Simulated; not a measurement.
# Si3N4 (P6_3/m): Ca_Si, q = +1, part 2 of 2

Wanted: the geometry of Ca_Si at charge +1 in Si3N4 (P6_3/m), and the states that it brings. We take a cell of 126 host atoms with 1 Si taken out and 1 Ca put in.

Plane-wave PAW DFT, PBEsol; relaxation and single points of a defect supercell at fixed charge in a uniform background.

So far: The structure; Relaxation, PBEsol.

## (3) Single point on the relaxed structure

Level of this step: plane-wave PAW DFT, PBEsol; single point of a charged defect supercell on the structure relaxed with PBEsol; PAW set soft_1.

Defect states can disperse in a cell of this size, so the energy is taken again at a 2×2×2 shifted mesh, on the relaxed structure. This run also reports how far each state near the gap is spread, and the spin density at the nuclei.

The sampling is now a 2×2×2 shifted mesh.

The input, qp1_M1.point/input.yaml:

```yaml
crystal:
  checkpoint: "../qp1_M1.relax.run"
  host: checkpoint
total_charge: 1
basis:
  ecutwfc: 420
  xc_grid: 2
hamiltonian:
  xc: pbesol
  pseudopotentials: { kind: paw, paw: { folder: soft_1 }, xc_functional: pbe }
kpoints:
  mp_grid: { grid: [2, 2, 2], shift: [0.5, 0.5, 0.5] }
magnetization:
  spin_polarized: true
  initial_magnetization: 1
  spin_locking: { lock_magnetization: hard }
scf:
  occupations: { method: fermi_dirac, width: 0.01 }
  max_iter: 60
output:
  forces: true
  eigenvalues: true
  charged_corrections:
    epsilon: [4.29, 4.29, 4.37]
    static_epsilon: [8.29, 8.29, 8.25]
    defect_position: [0.352834, 0.473222, 0.583333]
  eigenstates: { localisation: true }
  populations: true
  efg: {}
checkpoint:
  read: "../qp1_M1.relax.run"
  write: "../qp1_M1.point.run"
  compress: false
  write_wavefunctions: false
  write_every: 100000
```

Started as:

```console
$ dft run input.yaml --threads 4 --pin off --max-ram 15073MiB --backend cpu --events-out ev --progress --plain --runs-dir out
```

Numbers of over 12 decimals in the logs are rounded to 6 here.

What it wrote:

```text
[...]
crystal.checkpoint: the structure is that of <dir>, a `relax` run, at its step 11: its result, under pbesol at a charge of 1 e; 126 atoms read, 0 with a starting moment; crystal.structure_sha256 for this input is
[...]
Crystal: 126 atoms, lattice volume = 1318.628 Å³
Basis set: ecut = 420 eV, 25805 PW (Γ), exchange–correlation on 180×180×120 points (8 copies of the dense FFT grid, shifted against one another)
Bands: 417, of which v1, the nominal top of the filled ones, is band 291 counted from 1 (290 counted from 0)
Symmetry: 1 space group operations
[...]
k-points: 4 of 8 (time reversal used)
[...]
Stability of the state it starts from, as read at its close in the collinear treatment: not read negative (Ritz values of 1 − χ₀K, real part plus size of imaginary part, from 0.57 to 0.63, by its mixing steps under no symmetry); [...]
Starting moments: Σ|m| = 1 μB on 126 of 126 sites; this step starts from the density that it was given
[...]
iter 1 solved again at ethr=4.08e-5 eV; its pass at ethr=3.10e-3 eV (dr2=2.37e-1 eV) is discarded
[...]
SCF iter  19: F=-62137.965411 eV  HF=-62137.965411 eV  |F-HF|=2.85e-8  |Δ(HF+E_count)|=  6.40e-10  Δρ=6.33e-7 (↑3.54e-7 ↓6.33e-7)  dr2=3.32e-8  dr2_m=6.98e-10  M=1.000 μB ∫|m|=1.738 μB  ethr=6.47e-12  ⟨swp⟩=3.0  Hψ=7433  notcnv=0
SCF 1 converged in 19 iterations: F = -62137.965411 eV  dr2 = 3.32e-8
[...]
SCF converged after 19 iterations
[...]
Magnetization: 1.0000 μB (291.0000 up, 290.0000 down)
Absolute magnetization: 1.7414 μB (∫|ρ↑−ρ↓|, with the PAW one-centre terms)
[...]
Per-site moments (μB) at R_I (Å): [(0.000265039, 0.711419), (0.000245744, 0.682146), (-3.4413149741699716e-5, 0.708331), [... 123 left out ...]
Free energy (F): -62137.965411 eV
[...]
Internal energy: -62137.956907 eV  (E = F + TS)
E sigma→0 (E₀):  -62137.961159 eV
Entropy (-TS):   -0.008504 eV (-0.067 meV/atom)
Fermi energy:    8.024007 (↑ 8.021785, ↓ 8.024007) eV
[...]
--- Forces (eV/Å), atoms counted from 1 ---
  atom   1  Si     0.03871914    -0.05705239    -0.00220097
  atom   2  Si     0.08855898     0.00207393     0.05434538
  [... 41 atoms left out ...]
  atom  44  Ca    -0.00969187    -0.16590734    -0.05267810
  [... 4 atoms left out ...]
  atom  49  Si     0.08458179    -0.00030123     0.12210892
  [... 12 atoms left out ...]
  atom  62  N      0.05421482    -0.27287253     0.00539405
  [... 4 atoms left out ...]
  atom  67  N     -0.00934067     0.02249321     0.00348474
  [... 3 atoms left out ...]
  atom  71  N      0.04080268     0.01501450     0.09078713
  [... 11 atoms left out ...]
  atom  83  N     -0.01052673     0.02890705     0.00743336
  [... 2 atoms left out ...]
  atom  86  Si     0.12320859    -0.07236364    -0.00359081
  [... 4 atoms left out ...]
  atom  91  Si     0.06910107     0.03551008    -0.12336434
  [... 21 atoms left out ...]
  atom 113  N     -0.02275663     0.09133575    -0.02120161
  [... 13 atoms left out ...]
  max |Σ_I F_I| component: 8.71e-5 eV/Å
--- PAW observables at the nuclei: V_zz in 10²¹ V/m², potentials from the cell's mean, atoms counted from 1 ---
  [... 2 lines on atoms farther from the defect left out ...]
  atom   2  Si V_zz =    +2.265105   η = 0.7318   by run symmetry: allowed
            electrostatic potential = -1360.433010 V   contact ρ = 12820.383606 e/Å³   contact ρ_s (e/Å³): all electrons -0.017734, valence -0.017000
  [... 82 lines on atoms farther from the defect left out ...]
  atom  44  Ca V_zz =    +1.314597   η = 0.5899   by run symmetry: allowed
[...]
atom  49  Si V_zz =    -2.421724   η = 0.5157   by run symmetry: allowed
[...]
atom  62  N  V_zz =    -3.728712   η = 0.5460   by run symmetry: allowed
[...]
atom  67  N  V_zz =    -3.465187   η = 0.1297   by run symmetry: allowed
[...]
atom  71  N  V_zz =    -3.758574   η = 0.3224   by run symmetry: allowed
[...]
atom  83  N  V_zz =    -3.830805   η = 0.0720   by run symmetry: allowed
[...]
atom  86  Si V_zz =    +2.357633   η = 0.9743   by run symmetry: allowed
[...]
atom  91  Si V_zz =    -2.456589   η = 0.5127   by run symmetry: allowed
[...]
atom 113  N  V_zz =    -4.121135   η = 0.2597   by run symmetry: allowed
[...]
F Makov-Payne    = n/a  (the rows are of the electrons' constant alone; dft place-levels tells what screens the charge)
[...]
--- Band table (eV; the first three rows and the last of 8) ---
[...]
[... further k-points left out ...]
--- Löwdin populations: 126 sites ---
  site symbol       q [e]    m [muB]
     0     Si      2.6367    -0.0005
     1     Si      2.6769    -0.0017
  [... 41 atoms left out ...]
    43     Ca      8.2062     0.0105
  [... 4 atoms left out ...]
    48     Si      2.6536     0.0038
  [... 12 atoms left out ...]
    61      N      5.8808     0.5285
  [... 4 atoms left out ...]
    66      N      5.9709    -0.1757
  [... 3 atoms left out ...]
    70      N      6.0168     0.0503
  [... 11 atoms left out ...]
    82      N      5.8954     0.0113
  [... 2 atoms left out ...]
    85     Si      2.6732    -0.0010
  [... 4 atoms left out ...]
    90     Si      2.6527     0.0038
  [... 21 atoms left out ...]
   112      N      6.0245     0.0016
  [... 13 atoms left out ...]
  spilling = 0.014292 (of n_electrons = 581.000000)
```

Wall time 12 min (4 threads of Intel Xeon Platinum 8259CL at 2.50GHz (Skylake/Cascade Lake), shared host); peak memory 10 GiB; 42 min of CPU time.

Under PBEsol at a 2×2×2 shifted mesh the largest force component on this structure is 0.28 eV/Å, so it isn't at rest in these settings.

From eigenstates.tsv, first k-point; energies on the run's zero. The participation number counts the atoms that a state is spread over, of 126; bands count from 0.

```
spin  band  energy (eV)  occupation  participation  largest share on  share
down   285        7.700        1.00           37.7               N24   0.07
down   286        7.731        1.00           43.2               N61   0.07
down   287        7.830        1.00           32.2               N71   0.08
down   288        7.873        1.00           30.9               N62   0.10
down   289        7.911        1.00           31.8              N113   0.10
down   290        8.023        0.54           11.7               N62   0.25
down   291        8.193        0.00            8.2               N62   0.30
down   292       12.643        0.00           88.4              Si56   0.03
down   293       12.716        0.00           72.5              Si56   0.05
down   294       12.816        0.00           96.0              Si13   0.02
down   295       12.861        0.00           60.1              Si56   0.06
  up   285        7.650        1.00           48.0               N66   0.06
  up   286        7.674        1.00           36.7               N62   0.10
  up   287        7.741        1.00           45.8               N19   0.05
  up   288        7.784        1.00           34.2              N113   0.08
  up   289        7.885        1.00           31.9               N71   0.09
  up   290        7.914        1.00           41.4              N108   0.06
  up   291        8.053        0.04           15.6               N67   0.20
  up   292       12.635        0.00           85.4              Si56   0.03
  up   293       12.705        0.00           70.7              Si56   0.05
  up   294       12.811        0.00           96.1              Si13   0.02
  up   295       12.854        0.00           63.5              Si56   0.05
```

Valence electrons by atom (Löwdin), nearest atoms first, with the excess over far atoms of the same element, which can also hold differences between inequivalent host sites (the log counts sites from 0):

```
atom  distance from the centre (Å)  electrons  excess
Ca44                          0.30      8.206       -
 N67                          1.96      5.971   0.075
N113                          2.02      6.024   0.129
 N71                          2.08      6.017   0.121
 N62                          2.38      5.881  -0.015
Si86                          2.92      2.673   0.037
 Si2                          2.95      2.677   0.041
 N83                          2.99      5.895   0.000
```

The largest moments in the atoms' spheres: N62 0.34, N76 0.13, N67 -0.10, N104 0.04, N74 0.04, N71 0.03 μB.

Isotropic hyperfine couplings from the contact spin densities (Fermi contact term with core polarisation, no dipolar part), the largest:

```
atom  isotope  distance from the centre (Å)  contact spin density (e/Å³)  A (MHz)
Si52     29Si                          3.23                       -0.160     21.1
Si56     29Si                          3.21                       -0.143     18.8
 N62      14N                          2.38                        0.206      9.9
Ca44     43Ca                          0.30                        0.195     -8.7
Si88     29Si                          5.59                      -0.0550      7.2
Si46     29Si                          5.59                      -0.0540      7.1
Si91     29Si                          3.12                       0.0514     -6.8
Si49     29Si                          3.12                       0.0498     -6.6
 N76      14N                          4.67                       0.0826      4.0
Si98     29Si                          4.19                      -0.0223      2.9
```

From the caveats of place-levels on the PBEsol run of this state at a 2×2×2 shifted mesh, each cut to its opening words:

- charge +1 (1 μB): it parts from the run at its places by a charge that spreads by about 1.9 Å along one vector (1.5 Å or more is wide), by the spins about the atoms, where the [...]
- charge +1 (1 μB): a band-filling correction moves a carrier to the host's band edge, which changes its energy by -0.219 eV
- charge +1 (1 μB): its alignment with the host at atomic sites is doubtful: the mean over the far sites moves by +0.0572 eV from their farther parts to their nearer, more than [...]
- charge +1 (1 μB): the host's ions (past the first shell or, of a walk that freed a part, those that it held) aren't shown at rest: they stand up to 0.290 Å off their sites, 2.89 [...]
- charge +1 (1 μB): its moments are held at its close (magnetization.spin_locking), by a field of 0.001 eV a Bohr magneton, and its energy and levels are of the state that this [...]

## (4) What came out

* charge: +1
* total moment: 1.00 μB, locked in the input
* energy gained in the first finished relaxation of this state as set up: 11.79 eV, from the randomly displaced start
* largest displacement from the ideal sites: 0.64 Å
* neighbours of Ca44: N 2.09, N 2.10, N 2.13, N 2.18, N 2.75, Si 2.91, Si 2.93 Å
* move of Ca44 off its site: 0.30 Å
* states at the filling edge: filled in part
* largest moment in an atom's sphere: 0.34 μB on N62

In words: At charge +1 the cell relaxes by 11.79 eV from its start (a figure that depends in part on that start) in its first finished relaxation; after the last one (PBEsol) atoms stand up to 0.64 Å from the ideal sites. place-levels (PBEsol) holds charge +1 at 1 μB (lowest) and 3 μB (0.02 eV over the lowest), and puts (+1/0) at -0.06 eV (with band filling) above the valence top, with a gap of 4.19 eV. The energy fell by 11.790 eV from the randomly displaced start; against the sites as typed, N62 ends farthest off, by 0.64 Å, once the mean shift is taken out. Against a neutral run at the same places, place-levels reads the difference in charge as wide (1.85 Å where it is widest against the cell, wide from 1.51 Å); the carrier so read can be that of either run. Under PBEsol at a 2×2×2 shifted mesh, some levels at the filling edge are filled in part, under a smearing of 0.01 eV. Under PBEsol at a 2×2×2 shifted mesh, the place-levels run that reads this state adds a band-filling term of -0.22 eV, which it does where it finds carriers beyond a band edge of the host. Keep in mind: the images are only 8.7 Å apart; PBEsol makes the gap too small and tends to spread out bound carriers; force components of up to 0.28 eV/Å remain in a run at the final settings.

[Logs are printed without paths, hosts, clocks, repeated set-up lines and the standing remarks that a program may print on its own settings, such as how far it seeks lower states.]

[Hosts, paths, dates, database ids (printed as entryN), source tags and the programs' standing remarks are cut or masked in the printed files.]

[A defect's name tells the site on which it was built; relaxed atoms can leave that site.]

[For some hosts the program warned that the k-mesh of the response run may be too coarse for force constants and the static dielectric constant; such warnings are not shown here.]
